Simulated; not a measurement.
## CuSe (Cmcm) as a reference phase

A reference phase for chemical potentials: CuSe (Cmcm).

Calculated with an electronic-structure code; plane-wave PAW DFT, r2SCAN; relaxation of a reference phase for chemical potentials; PAW set soft_1.

## Step 1: Set-up

Symmetry: Cmcm, No. 63, orthorhombic system. Conventional cell: a = 3.911 Å, b = 7.035 Å, c = 17.081 Å, α = 90.00°, β = 90.00°, γ = 90.00°. Nearest to Cu lie 4 Se at 2.39 to 2.47 Å. Cu has 3 Se at 2.28 to 2.31 Å nearest. Nearest to Se lie 5 Cu at 2.28 to 2.47 Å. Nearest to Se lie 3 Cu at 2.39 to 2.46 Å and 1 Se at 2.40 Å. Farther neighbours and most contacts between anions are not listed.

## Step 2: Reference phase

Lattice and positions are set free, within the symmetry that the program keeps.

File r2scan/input.yaml:

```yaml
crystal:
  lattice:
    - [1.9552906, -3.517338, 0.0]
    - [1.9552906, 3.517338, 0.0]
    - [0.0, 0.0, 17.0808486]
  atoms:
    - { symbol: Cu, position: [0.35309205, 0.64690795, 0.61252552] }
    - { symbol: Cu, position: [0.64690795, 0.35309205, 0.38747448] }
    - { symbol: Cu, position: [0.64690795, 0.35309205, 0.11252552] }
    - { symbol: Cu, position: [0.35309205, 0.64690795, 0.88747448] }
    - { symbol: Cu, position: [0.43020076, 0.56979924, 0.25] }
    - { symbol: Cu, position: [0.56979924, 0.43020076, 0.75] }
    - { symbol: Se, position: [0.75469644, 0.24530356, 0.25] }
    - { symbol: Se, position: [0.24530356, 0.75469644, 0.75] }
    - { symbol: Se, position: [0.9808185, 0.0191815, 0.06993135] }
    - { symbol: Se, position: [0.0191815, 0.9808185, 0.56993135] }
    - { symbol: Se, position: [0.9808185, 0.0191815, 0.43006865] }
    - { symbol: Se, position: [0.0191815, 0.9808185, 0.93006865] }
basis:
  ecutwfc: 500
  xc_grid: 2
hamiltonian:
  xc: r2scan
  pseudopotentials: { kind: paw, paw: { folder: soft_1 } }
kpoints:
  mp_grid: { grid: [11, 11, 3] }
scf:
  occupations: { method: fermi_dirac, width: 0.05 }
  max_iter: 150
output:
  forces: true
  stress: true
relax:
  f_tol: 0.01
  max_steps: 60
  cell: {}
checkpoint:
  write: "../r2scan.run"
  compress: false
  write_wavefunctions: false
  write_every: 100000
```

Run with:

```bash
$ dft run input.yaml --threads 4 --pin off --max-ram 6594MiB --backend cpu --events-out ev --progress --plain --runs-dir out
```

Numbers of over 12 decimals in the logs are rounded to 6 here.

The program printed:

```text
[... repeated set-up lines and file paths are left out, and long positions are rounded to six places ...]
Engine: dft, aarch64-unknown-linux-gnu
Pseudopotentials: kind: paw
Pseudopotential: Cu, paw, valence charge 19, recommended cutoff 500 eV (meta_gga), soft_1/Cu.paw
Pseudopotential: Se, paw, valence charge 16, recommended cutoff 500 eV (meta_gga), soft_1/Se.paw
Functional definition: r2SCAN
  parameter k0 = 0.174
  parameter k1 = 0.065
  parameter a1 = 4.9479
  exchange = r2scan_x(k0 = k0, k1 = k1, a1 = a1)
  correlation = r2scan_c
Crystal: 12 atoms, lattice volume = 234.944 Å³
Basis set: ecut = 500 eV, 5973 PW (Γ), exchange–correlation on 60×60×250 points (8 copies of the dense FFT grid, shifted against one another)
Bands: 126, of which v1, the nominal top of the filled ones, is band 105 counted from 1 (104 counted from 0)
Symmetry: 8 space group operations
Space group: Cmcm (ITA 63), of the structure as read, at distance tolerance 6.2e-5 Å
k-points: 72 of 363
Non-local potential: Cu, projectors of the file, l = 0: 3, l = 1: 2, l = 2: 3, l = 3: 1
Non-local potential: Se, projectors of the file, l = 0: 2, l = 1: 2, l = 2: 3, l = 3: 1
PAW form: soft (Blöchl's): semilocal exchange-correlation on the pseudo side does not see the compensation charge
PAW frozen core: Cu, regenerated for the run's functional (the file was generated under x = pbe(κ = 0.804, μ = 0.219515), c = pbe(β = 0.066725))
PAW frozen core: Se, regenerated for the run's functional (the file was generated under x = pbe(κ = 0.804, μ = 0.219515), c = pbe(β = 0.066725))
PAW one-centre angular grid: Cu, 590 points (default); XC on 160 Gauss nodes
PAW one-centre angular grid: Se, 590 points (default); XC on 160 Gauss nodes
Initial density: superposition of atomic densities (chi_scale 0.1, normalization cell, long waves kept (reshape's long-wave potential 0.39 eV rms))
Initial wavefunctions: pseudopotential atomic-orbital guess
Functional: x = r2scan, c = r2scan; τ floored in thin density (d = 2e-4 eV/Å³)
SCF iter   1: F=—  HF=-72661.796197 eV  |F-HF|=—  |Δ(HF+E_count)|=         —  Δρ=7.20e-2  dr2=2.02e1  dr2_τ=5.24e-2  ethr=3.10e-3  ⟨swp⟩=5.7  Hψ=30028  notcnv=0  defer=47
preconditioner: auto → LDOS  [metal: Δε(μ)=0.020 eV  Ē_g=10.553 eV  σ=0.050 eV  W_gap=0.10  n_scr=80 (ndim 8)  ℏωp=24.5 eV  f_vac=0.084  D(μ)=2.60/eV (n_scr^D=6)  β→1.0]
SCF iter   2: F=—  HF=-72673.452123 eV  |F-HF|=—  |Δ(HF+E_count)|=    1.17e1  Δρ=3.55e-1  dr2=3.17e2  dr2_τ=1.11e0  ethr=3.10e-3  ⟨swp⟩=4.0  Hψ=19298  notcnv=0  defer=1056  recentre
SCF iter   3: F=—  HF=-72659.827030 eV  |F-HF|=—  |Δ(HF+E_count)|=    1.36e1  Δρ=4.52e-2  dr2=8.91e0  dr2_τ=2.17e-2  ethr=3.10e-3  ⟨swp⟩=3.8  Hψ=19941  notcnv=0  defer=746
SCF iter   4: F=—  HF=-72658.640116 eV  |F-HF|=—  |Δ(HF+E_count)|=    1.19e0  Δρ=1.54e-2  dr2=5.41e-1  dr2_τ=9.63e-3  ethr=3.10e-3  ⟨swp⟩=2.4  Hψ=11027  notcnv=0  defer=956
SCF iter   5: F=—  HF=-72658.603070 eV  |F-HF|=—  |Δ(HF+E_count)|=   3.70e-2  Δρ=1.17e-2  dr2=1.99e-1  dr2_τ=1.31e-3  ethr=2.58e-4  ⟨swp⟩=2.7  Hψ=13275  notcnv=0  defer=944
SCF iter   6: F=—  HF=-72658.579016 eV  |F-HF|=—  |Δ(HF+E_count)|=   2.41e-2  Δρ=3.53e-3  dr2=3.20e-2  dr2_τ=4.07e-4  ethr=9.46e-5  ⟨swp⟩=2.0  Hψ=12420  notcnv=0  defer=938
SCF iter   7: F=—  HF=-72658.573012 eV  |F-HF|=—  |Δ(HF+E_count)|=   6.00e-3  Δρ=1.52e-3  dr2=6.00e-3  dr2_τ=4.31e-5  ethr=1.53e-5  ⟨swp⟩=2.0  Hψ=11941  notcnv=0  defer=938
SCF iter   8: F=—  HF=-72658.572789 eV  |F-HF|=—  |Δ(HF+E_count)|=   2.23e-4  Δρ=7.79e-4  dr2=1.17e-3  dr2_τ=7.54e-6  ethr=2.86e-6  ⟨swp⟩=1.2  Hψ=8172  notcnv=0  defer=938
SCF iter   9: F=—  HF=-72658.572672 eV  |F-HF|=—  |Δ(HF+E_count)|=   1.17e-4  Δρ=1.17e-4  dr2=2.97e-5  dr2_τ=5.22e-7  ethr=5.57e-7  ⟨swp⟩=2.0  Hψ=10173  notcnv=0  defer=938
SCF iter  10: F=—  HF=-72658.572510 eV  |F-HF|=—  |Δ(HF+E_count)|=   1.63e-4  Δρ=1.10e-4  dr2=3.34e-5  dr2_τ=1.74e-7  ethr=1.41e-8  ⟨swp⟩=2.0  Hψ=12883  notcnv=0  defer=938
SCF iter  11: F=—  HF=-72658.572507 eV  |F-HF|=—  |Δ(HF+E_count)|=   2.71e-6  Δρ=2.10e-5  dr2=1.01e-6  dr2_τ=8.77e-9  ethr=1.41e-8  ⟨swp⟩=2.0  Hψ=10124  notcnv=0  defer=938
SCF iter  12: F=-72658.572507 eV  HF=-72658.572507 eV  |F-HF|=2.55e-8  |Δ(HF+E_count)|=   1.22e-7  Δρ=5.64e-6  dr2=4.88e-8  dr2_τ=9.75e-10  ethr=4.76e-11  ⟨swp⟩=3.8  Hψ=35413  notcnv=0
SCF 1 converged in 12 iterations: F = -72658.572507 eV  dr2 = 4.88e-8
  greatest PAW one-centre occupation: 1.002 electrons in one spin orbital (limit 2), on the Cu atom at site 3 (counted from 0), in its partial waves of l = 0
relax step   1: F+E_penalty+E_count = -72658.57250693 eV  Δ(F+E_penalty+E_count) = +0.000e0 eV  max|allowed force component| = 4.718e-2 eV/Å  Δτ_max = 0.0000 Å  P = +0.058 GPa  Ω = 234.944 Å³  (12 SCF iters, dr2 threshold 1.00e-7 eV, accepted)
[... the SCF cycles and remarks between the steps are left out from here to the last step ...]
relax step   2: F+E_penalty+E_count = -72658.57534044 eV  Δ(F+E_penalty+E_count) = -2.834e-3 eV  max|allowed force component| = 4.166e-2 eV/Å  Δτ_max = 0.0126 Å  P = -0.004 GPa  Ω = 235.268 Å³  energy of the carried Pulay correction = -8.869e-5 eV  (7 SCF iters, dr2 threshold 1.39e-7 eV, accepted)
relax step   3: F+E_penalty+E_count = -72658.58079415 eV  Δ(F+E_penalty+E_count) = -5.454e-3 eV  max|allowed force component| = 1.315e-2 eV/Å  Δτ_max = 0.0592 Å  P = +0.065 GPa  Ω = 235.523 Å³  energy of the carried Pulay correction = -1.587e-4 eV  (8 SCF iters, dr2 threshold 1.08e-7 eV, accepted)
relax step   4: F+E_penalty+E_count = -72658.58021239 eV  Δ(F+E_penalty+E_count) = +5.818e-4 eV  max|allowed force component| = 1.656e-2 eV/Å  Δτ_max = 0.0238 Å  P = -0.070 GPa  Ω = 236.237 Å³  energy of the carried Pulay correction = -3.539e-4 eV  (8 SCF iters, dr2 threshold 5.67e-8 eV, rejected (line search))
relax step   5: F+E_penalty+E_count = -72658.58109543 eV  Δ(F+E_penalty+E_count) = -3.013e-4 eV  max|allowed force component| = 2.505e-3 eV/Å  Δτ_max = 0.0116 Å  P = -0.005 GPa  Ω = 235.857 Å³  energy of the carried Pulay correction = -2.501e-4 eV  (10 SCF iters, accepted)
Basis set: ecut = 500 eV, 6005 PW (Γ), exchange–correlation on 60×60×256 points (8 copies of the dense FFT grid, shifted against one another)
Initial wavefunctions: pseudopotential atomic-orbital guess (no wavefunctions were taken with the density)
iter 1 solved again at ethr=7.13e-8 eV; its pass at ethr=3.10e-3 eV (dr2=1.50e-4 eV) is discarded
SCF iter   1: F=—  HF=-72658.581185 eV  |F-HF|=—  |Δ(HF+E_count)|=         —  Δρ=9.71e-5  dr2=4.98e-7  dr2_τ=2.44e-7  ethr=7.13e-8  ⟨swp⟩=3.0  Hψ=56699  notcnv=0
SCF iter   2: F=—  HF=-72658.581368 eV  |F-HF|=—  |Δ(HF+E_count)|=   1.84e-4  Δρ=3.49e-5  dr2=1.91e-6  dr2_τ=1.44e-8  ethr=2.37e-10  ⟨swp⟩=2.2  Hψ=16697  notcnv=0
SCF iter   3: F=—  HF=-72658.581368 eV  |F-HF|=—  |Δ(HF+E_count)|=   3.20e-7  Δρ=1.54e-5  dr2=2.84e-7  dr2_τ=5.45e-9  ethr=2.37e-10  ⟨swp⟩=2.0  Hψ=16671  notcnv=0
SCF iter   4: F=—  HF=-72658.581368 eV  |F-HF|=—  |Δ(HF+E_count)|=   1.06e-7  Δρ=2.17e-6  dr2=9.08e-9  dr2_τ=9.92e-10  ethr=1.35e-10  ⟨swp⟩=2.0  Hψ=16173  notcnv=0
SCF iter   5: F=—  HF=-72658.581368 eV  |F-HF|=—  |Δ(HF+E_count)|=   4.76e-9  Δρ=1.36e-6  dr2=6.20e-9  dr2_τ=1.42e-10  ethr=4.32e-12  ⟨swp⟩=2.0  Hψ=14927  notcnv=0
SCF iter   6: F=—  HF=-72658.581368 eV  |F-HF|=—  |Δ(HF+E_count)|=  2.62e-10  Δρ=2.46e-7  dr2=1.92e-10  dr2_τ=1.18e-11  ethr=2.95e-12  ⟨swp⟩=2.0  Hψ=12264  notcnv=0
SCF iter   7: F=-72658.581368 eV  HF=-72658.581368 eV  |F-HF|=1.46e-11  |Δ(HF+E_count)|=  1.02e-10  Δρ=1.14e-7  dr2=1.45e-11  dr2_τ=2.39e-12  ethr=1.00e-12  ⟨swp⟩=4.0  Hψ=31599  notcnv=0
SCF 6 converged in 7 iterations: F = -72658.581368 eV  dr2 = 1.45e-11
relax step   6: F+E_penalty+E_count = -72658.58136785 eV  Δ(F+E_penalty+E_count) = -2.724e-4 eV  max|allowed force component| = 2.576e-3 eV/Å  Δτ_max = 0.0000 Å  P = -0.004 GPa  Ω = 235.857 Å³  stress off target by 9.40e-3 GPa  SCF on the basis re-selected at this cell (its energy is not comparable with the rows above)  (7 SCF iters)
basis re-selected at this cell: Δ(F+E_penalty+E_count) = -2.724e-4 eV, ΔP = +0.002 GPa vs the last step (what re-selecting the basis moved, of the pressure what is left beyond the Pulay correction that the steps carried, after the strain that the cell walked [...]
SCF converged after 7 iterations
Free energy (F): -72658.581368 eV
Harris-Foulkes:  -72658.581368 eV  (|F-HF|=1.46e-11)
Internal energy: -72658.547323 eV  (E = F + TS)
E sigma→0 (E₀):  -72658.564345 eV
Entropy (-TS):   -0.034045 eV (-2.837 meV/atom)
Fermi energy:    9.221305 eV
--- Per-component energies (eV) ---
  E_band       = -5390.315677
  E_kinetic    = 2219.773364
  E_local      = -49929.798506  (includes V_loc(G=0)·N_el)
  E_nonlocal   = 3304.564277
  E_hartree    = 23018.653917
  E_xc         = -853.987616
  E_vxc        = -1120.232370  (∫ρ·V_xc dr)
  E_paw        = -23867.632272  (= ΣΔE_a)
  E_vpaw       = -5965.043335  (= ΣTr[D̂ρ^β])
  E_aug_tail   = 0.002434  (compensation charges beyond the density's cutoff)
  E_vtau       = 63.110363  (kinetic-family band-sum trace: ∫τ·v_τ [+ j·A + Jᵃ·Aᵃ] dr)
  E_ewald      = -26537.727721
  E_core_change = -12.395201  (= ΣΔE_core)
  E_smearing   = -0.034045  (= −TS)
  E_closure    = 0.000000  (closes the sum)
  Σ components = -72658.581368   (vs F -72658.581368, Δ=0.00e0)
--- Forces (eV/Å), atoms counted from 1 ---
  atom   1  Cu     0.00000000    -0.00098252    -0.00076763
  atom   2  Cu     0.00000000     0.00098252     0.00076763
  atom   3  Cu     0.00000000     0.00098252    -0.00076763
  atom   4  Cu     0.00000000    -0.00098252     0.00076763
  atom   5  Cu     0.00000000     0.00257637     0.00000000
  atom   6  Cu     0.00000000    -0.00257637     0.00000000
  atom   7  Se     0.00000000     0.00058208     0.00000000
  atom   8  Se     0.00000000    -0.00058208     0.00000000
  atom   9  Se     0.00000000    -0.00110423    -0.00108817
  atom  10  Se     0.00000000     0.00110423    -0.00108817
  atom  11  Se     0.00000000    -0.00110423     0.00108817
  atom  12  Se     0.00000000     0.00110423     0.00108817
  max |Σ_I F_I| component: 1.73e-18 eV/Å
--- Stress (GPa, compression-positive) ---
       -0.007762       0.000000       0.000000
        0.000000      -0.009397       0.000000
        0.000000       0.000000       0.006454
  P = ⅓ Tr σ = -0.0036 GPa (-0.036 kbar)
--- Relaxed structure (5 steps of the walk, 4 accepted, 1 SCFs on fresh bases) ---
  F+E_penalty+E_count = -72658.58136785 eV   max|allowed force component| = 2.576e-3 eV/Å   (the final SCF, on the basis selected at the relaxed cell)
  cell:  # Å, volume = 235.8571 Å³
    - [1.964122, -3.501295, 0.0]
    - [1.964122, 3.501295, 0.0]
    - [0.0, 0.0, 17.148321]
  atoms:
    - { symbol: Cu, position: [0.347159, 0.652841, 0.611202] }
    - { symbol: Cu, position: [0.652841, 0.347159, 0.388798] }
    - { symbol: Cu, position: [0.652841, 0.347159, 0.111202] }
    - { symbol: Cu, position: [0.347159, 0.652841, 0.888798] }
    - { symbol: Cu, position: [0.419205, 0.580795, 0.25] }
    - { symbol: Cu, position: [0.580795, 0.419205, 0.750000] }
    - { symbol: Se, position: [0.745648, 0.254352, 0.25] }
    - { symbol: Se, position: [0.254352, 0.745648, 0.750000] }
    - { symbol: Se, position: [0.985761, 0.014239, 0.069885] }
    - { symbol: Se, position: [0.014239, 0.985761, 0.569885] }
    - { symbol: Se, position: [0.985761, 0.014239, 0.430115] }
    - { symbol: Se, position: [0.014239, 0.985761, 0.930115] }
```

The job ended after 5.1 min (4 threads of Arm Neoverse V2, shared host; peak memory 2.4 GiB; 20 min of CPU time).

The steps of the relaxation:

```
step  energy less that of the first step (eV)  largest force component (eV/Å)  pressure (GPa)  volume (Å³)
   1                                   0.0000                          0.0472            0.06       234.94
   2                                  -0.0028                          0.0417            0.00       235.27
   3                                  -0.0083                          0.0131            0.06       235.52
   4                                  -0.0077                          0.0166           -0.07       236.24
   5                                  -0.0086                          0.0025           -0.01       235.86
  6*                                  -0.0089                          0.0026            0.00       235.86
```

Relaxation steps marked * repeat the geometry before them on a plane-wave basis chosen anew for their cell, so energy and pressure can jump there. Relaxation step 4 was tried and not accepted.

The run keeps the 8 symmetry operations that it works with, so distortions that break them were not tested.

```
conventional cell, symmetrised  before   after  change
                         a (Å)   3.911   3.928  +0.5 %
                         b (Å)   7.035   7.003  -0.5 %
                         c (Å)  17.081  17.148  +0.4 %
              volume (Å³/atom)   19.58   19.65  +0.4 %
```

The atoms that moved most (Å, as changes of fractional coordinates times the final cell):

```
atom     dx      dy      dz  length
 Cu6  0.000  -0.077   0.000   0.077
 Cu5  0.000   0.077   0.000   0.077
 Se8  0.000  -0.063   0.000   0.063
 Se7  0.000   0.063   0.000   0.063
 Cu4  0.000   0.042   0.023   0.047
 Cu1  0.000   0.042  -0.023   0.047
 Cu3  0.000  -0.042  -0.023   0.047
 Cu2  0.000  -0.042   0.023   0.047
```

Final coordinates:

```xyz
12
Lattice="1.9641 -3.5013 0.0000 1.9641 3.5013 0.0000 0.0000 0.0000 17.1483" Properties=species:S:1:pos:R:3 pbc="T T T"
Cu    1.9641    1.0703   10.4811
Cu    1.9641   -1.0703    6.6672
Cu    1.9641   -1.0703    1.9069
Cu    1.9641    1.0703   15.2414
Cu    1.9641    0.5658    4.2871
Cu    1.9641   -0.5658   12.8612
Se    1.9641   -1.7202    4.2871
Se    1.9641    1.7202   12.8612
Se    1.9641   -3.4016    1.1984
Se    1.9641    3.4016    9.7726
Se    1.9641   -3.4016    7.3757
Se    1.9641    3.4016   15.9499
```

This step gave:

```
energy per atom on the program's zero : -6054.8804 eV
```

The relaxation ends with a largest force component of 0.0026 eV/Å and a pressure of 0.00 GPa.

## Step 3: Results

```yaml
formation_energy_from_cu_fcc_and_se_trigonal_grey_selenium: -0.184 eV/atom
volume_per_atom_start_and_end: 19.58 and 19.65 Å³
cell_vectors_at_the_end_lengths: 4.015, 4.015, 17.148 Å
```

**Reading.** The cell grew by 0.4 % in volume. First to last step the energy falls by 0.009 eV, across changes of basis; the largest move, 0.08 Å, is that of Cu5 and 1 other atom alike. The energy per atom is on the program's own zero and has a meaning only in differences between runs alike.

[Logs are printed without paths, hosts, clocks, repeated set-up lines and the standing remarks that a program may print on its own settings, such as how far it seeks lower states.]

[Elemental Th, Pa, Ac and Ra were run at their measured lattice, without relaxation.]

[Hosts, paths, dates, database ids (printed as entryN), source tags and the programs' standing remarks are cut or masked in the printed files.]
